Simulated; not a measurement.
# HfSiO4 (Hafnon): the dielectric response by several routes

How strongly does HfSiO4 (Hafnon) screen? Routes: perturbation theory, a sum over states and the RPA step of G0W0.

Main program and level: unnamed code; linear response on PBE, plane waves, PAW.

Most raw output is cut from this account.

### 1. The starting structure

Symmetry: I4_1/amd, No. 141, tetragonal system. The conventional cell has a = 6.572 Å, b = 6.572 Å, c = 5.963 Å, α = 90.00°, β = 90.00°, γ = 90.00°. Nearest to Hf lie 8 O at 2.11 to 2.26 Å. Si has 4 O at 1.62 Å nearest. Nearest to O lie 1 Si at 1.62 Å and 2 Hf at 2.11 to 2.26 Å. Farther neighbours and most contacts between anions are not listed.

The cell and positions come from the Crystallography Open Database and are kept as given unless a step says otherwise. Spin-orbit coupling is left out unless a step names it.

### 2. Response to a homogeneous field

The response to a uniform field gives ε∞, a yardstick for the screening that GW builds on its mesh.

This step: dielectric response by perturbation theory, PBE, plane waves, PAW; PAW set soft_1.

The input, input.yaml:

```yaml
crystal:
  lattice:
    - [-3.28625, 3.28625, 2.9816]
    - [3.28625, -3.28625, 2.9816]
    - [3.28625, 3.28625, -2.9816]
  atoms:
    - { symbol: Hf, position: [0.75, 0.25, 0.5] }
    - { symbol: Hf, position: [0.0, 0.0, 0.0] }
    - { symbol: Si, position: [0.25, 0.75, 0.5] }
    - { symbol: Si, position: [0.5, 0.5, 0.0] }
    - { symbol: O, position: [0.1353, 0.3198, 0.8155] }
    - { symbol: O, position: [0.0698, 0.7543, 0.6845] }
    - { symbol: O, position: [0.5043, 0.3198, 0.1845] }
    - { symbol: O, position: [0.0698, 0.3853, 0.3155] }
    - { symbol: O, position: [0.6147, 0.9302, 0.6845] }
    - { symbol: O, position: [0.6802, 0.8647, 0.1845] }
    - { symbol: O, position: [0.2457, 0.9302, 0.3155] }
    - { symbol: O, position: [0.6802, 0.4957, 0.8155] }
kpoints:
  mp_grid: { grid: [6, 6, 6] }
hamiltonian:
  xc: pbe
  pseudopotentials: { kind: paw, paw: { folder: soft_1 } }
scf:
  occupations: { method: fixed }
dielectric: {}
```

The run is started by

```
> dft run input.yaml --threads 4 --pin off --max-ram 138240MiB --backend cuda --events-out ev --progress --plain --runs-dir out --devices 1 --max-vram 26GiB
```

It took 51 s on 1 × NVIDIA H100 80GB HBM3 (shared by 3 runs) with 4 threads of AMD EPYC 7R13 (Zen 3), shared host; peak memory 2.5 GiB; 2.4 min of CPU time.

One over ε∞ averages 0.25, near the quarter of exact exchange in PBE0.

High-frequency dielectric tensor:

```
3.86 0.00 0.00
0.00 3.86 0.00
0.00 0.00 4.08
```

Born effective charge (e), principal values of the symmetric part by kind of site:

```tsv
atom	atoms with these values	low	middle	high	mean
Hf1	2	4.63	5.29	5.29	5.07
Si3	2	3.18	3.18	4.33	3.56
O5	8	-3.17	-2.16	-1.14	-2.16
```

In full for Hf1:

```
5.29 0.00 0.00
0.00 5.29 0.00
0.00 0.00 4.63
```

### 3. Independent-particle spectrum

The independent-particle spectrum shows where the oscillator strength lies, before excitons and local fields.

This step: independent-particle optics on PBE, plane waves, PAW; PAW set soft_1.

Edit input.yaml of step 2 so:

```diff
@@ -25,2 +25,4 @@
   occupations: { method: fixed }
-dielectric: {}
+  n_extra_bands: 88
+output:
+  optics: { e_range: [0, 25], de: 0.1, sigma: 0.2 }
```

Wall time 29 s (1 × NVIDIA H100 80GB HBM3 (shared by 3 runs) with 4 threads); peak memory 2.8 GiB; 59 s of CPU time.

This step gave:

```yaml
eps_infinity_without_local_fields_xx_yy_zz: 3.976, 3.976, 4.238
electrons_in_the_f_sum_xx_yy_zz: 61.55, 61.55, 61.90
bands_in_the_explicit_sum_the_static_value_is_completed_to_all_bands: 142
```

The sum gives ε∞ = 3.98 and 4.24 without local fields.

The ε₂ has structure finer than the step of the table below, so its rows give means over 1 eV, whole bins alone (the curve runs from 0 to 25 eV). Peaks (eV: height): xx=yy 6.2: 4.40, 8.4: 5.51, 9.8: 4.63, 12.5: 3.43, 19.5: 2.17; zz 8.4: 9.05.

Independent particles, no local fields, Gaussian width 0.2 eV. Table of ε₂ by photon energy; means over each step:

```tsv
photon energy (eV)	xx=yy	zz
4	0	0
5	0.00153	3.4e-4
6	2.70	1.20
7	3.11	4.41
8	4.86	6.70
9	4.04	6.64
10	4.35	4.16
11	3.30	3.80
12	2.91	3.11
13	3.01	2.66
14	2.50	2.51
15	2.19	2.69
16	2.28	2.05
17	1.84	1.80
18	1.48	1.51
19	1.92	1.54
20	2.06	1.69
21	1.53	1.36
22	1.28	1.14
23	1.01	0.847
24	0.792	0.685
```

Independent particles, no local fields, Gaussian width 0.2 eV. Loss function against photon energy; read off at these points:

```tsv
photon energy (eV)	xx=yy	zz
5.00	0	0
5.50	5.6e-4	1.3e-4
6.00	0.0474	0.0200
6.50	0.105	0.0367
7.00	0.0770	0.0507
7.50	0.0835	0.0888
8.00	0.120	0.0765
8.50	0.153	0.106
9.00	0.174	0.145
9.50	0.160	0.222
10.00	0.193	0.213
10.50	0.244	0.257
11.00	0.272	0.258
11.50	0.327	0.253
12.00	0.269	0.325
12.50	0.260	0.383
13.00	0.323	0.318
13.50	0.340	0.370
14.00	0.379	0.379
14.50	0.410	0.348
15.00	0.416	0.356
15.50	0.400	0.396
16.00	0.396	0.504
16.50	0.465	0.540
17.00	0.508	0.531
17.40	0.681	0.616
17.50	0.680	0.635
18.00	0.512	0.655
18.50	0.474	0.579
19.00	0.438	0.660
19.50	0.431	0.573
20.00	0.458	0.548
20.50	0.569	0.644
21.00	0.672	0.727
21.50	0.664	0.843
22.00	0.819	0.859
22.50	0.817	0.979
23.00	1.00	1.22
23.50	1.18	1.24
24.00	1.20	1.43
24.50	1.42	1.40
25.00	1.38	1.26
```

### 4. RPA screening from the G0W0 run

G0W0 replaces the xc potential by the self-energy, built once from these orbitals. Only a window of levels is corrected, while the sums run over the empty bands that the input names. This step takes PAW set soft_1 files.

This step: G0W0 on PBE, plane waves, PAW; PAW set soft_1.

Edit input.yaml of step 3 so:

```diff
@@ -19,3 +19,3 @@
 kpoints:
-  mp_grid: { grid: [6, 6, 6] }
+  mp_grid: { grid: [4, 4, 4] }
 hamiltonian:
@@ -25,4 +25,7 @@
   occupations: { method: fixed }
-  n_extra_bands: 88
-output:
-  optics: { e_range: [0, 25], de: 0.1, sigma: 0.2 }
+gw:
+  n_empty_bands: 706
+  ecut_chi: 180.0
+  qp_bands: [v4, c4]
+  qp_kpoints: band_edges
+  screening: { model: contour_deformation }
```

Elapsed: 50 s, on 1 × NVIDIA H100 80GB HBM3 (shared by 3 runs) with 4 threads; peak memory 2.7 GiB.

This step gave:

```yaml
bands_summed: 760
rpa_eps_infinity_on_this_mesh_eigenvalues: 3.681, 3.681, 3.883
plane_waves_in_the_screening_matrix: 679
g0w0_gap_on_the_mesh: 7.555 eV
k_of_the_valence_top: 0, 0, 0
k_of_the_conduction_bottom: 0, 0, -0.5
starting_gap_on_the_mesh: 5.472 eV
least_direct_g0w0_gap_on_the_computed_points: 8.033 eV
```

The gap on the mesh goes from 5.47 eV to 7.56 eV, a correction of +2.08 eV. Between the two edge states, bare exchange in place of the xc potential would open the gap by 11.43 eV, and correlation takes back 9.35 eV.

Mean over the mesh in bins of 0.25 1/Å. Table of static inverse dielectric function, diagonal by length of q+G:

length of q+G (Å⁻¹), static inverse dielectric function, diagonal and a bar from the least value:
```
     0.35      0.286 
     0.57      0.319 #
     0.75      0.350 ###
     1.25      0.458 #######
     1.51      0.516 ##########
     1.76      0.569 ############
     2.01      0.619 ###############
     2.50      0.706 ##################
     2.75      0.743 ####################
     2.99      0.776 #####################
     3.25      0.804 #######################
     3.75      0.849 #########################
     4.00      0.868 #########################
     4.25      0.883 ##########################
     4.50      0.897 ###########################
     5.00      0.921 ############################
     5.25      0.931 ############################
     5.50      0.941 #############################
     5.75      0.949 #############################
     6.26      0.964 ##############################
     6.50      0.969 ##############################
     6.75      0.974 ##############################
```

### 5. The values together

Times are wall times on 1 × NVIDIA H100 80GB HBM3 (shared by 3 runs) with 4 threads of AMD EPYC 7R13 (Zen 3), shared host, good to a factor of about two.

```tsv
method	mesh	ε∞, low	middle	high	mean	time
perturbation theory (local fields and xc kernel)	6×6×6	3.86	3.86	4.08	3.93	51 s
sum over states (no local fields)	6×6×6	3.98	3.98	4.24	4.06	29 s
RPA with local fields, on the GW mesh	4×4×4	3.68	3.68	3.88	3.75	50 s
```

### 6. What came out

* perturbation theory (local fields and xc kernel): 3.86, 3.86, 4.08
* sum over states (no local fields): 3.98, 3.98, 4.24
* RPA with local fields, on the GW mesh: 3.68, 3.68, 3.88

What this shows: Mean Born effective charge: Hf1 5.07, Si3 3.56, O5 -2.16 e. Distinct peaks of the ε₂ (xx=yy) stand at 6.2, 8.4, 9.8, 12.5 and 19.5 eV; the one at 8.4 eV is strongest. The loss function (xx=yy) has a distinct peak at 17.4 eV. The sum without local fields gives 4.06 in the mean against 3.93 by perturbation theory; local fields lower ε∞ and the xc kernel gives part of it back, though the sum also carries the error of its own mesh. The RPA values on the 4×4×4 mesh average 0.95 times those of perturbation theory (means 3.75 and 3.93). Without the xc kernel RPA should lie a little lower, as the mean does. PBE usually puts the gap too low, which tends to raise ε∞. Ions are clamped, so the lattice part of the static constant is not in these numbers.

[Paths, hosts, dates, memory and timing lines, banners, echoed tables and standing remarks are left out of the program output.]

[Logs are printed without paths, hosts, clocks, repeated set-up lines and the standing remarks that a program may print on its own settings, such as how far it seeks lower states.]

[Runs of the session that timed out or met a known fault of the program may be left out.]

[Cells called generated may have been cut or substituted from an entry of the Crystallography Open Database or the Materials Project.]

[Hosts, paths, dates, database ids (printed as entryN), source tags and the programs' standing remarks are cut or masked in the printed files.]
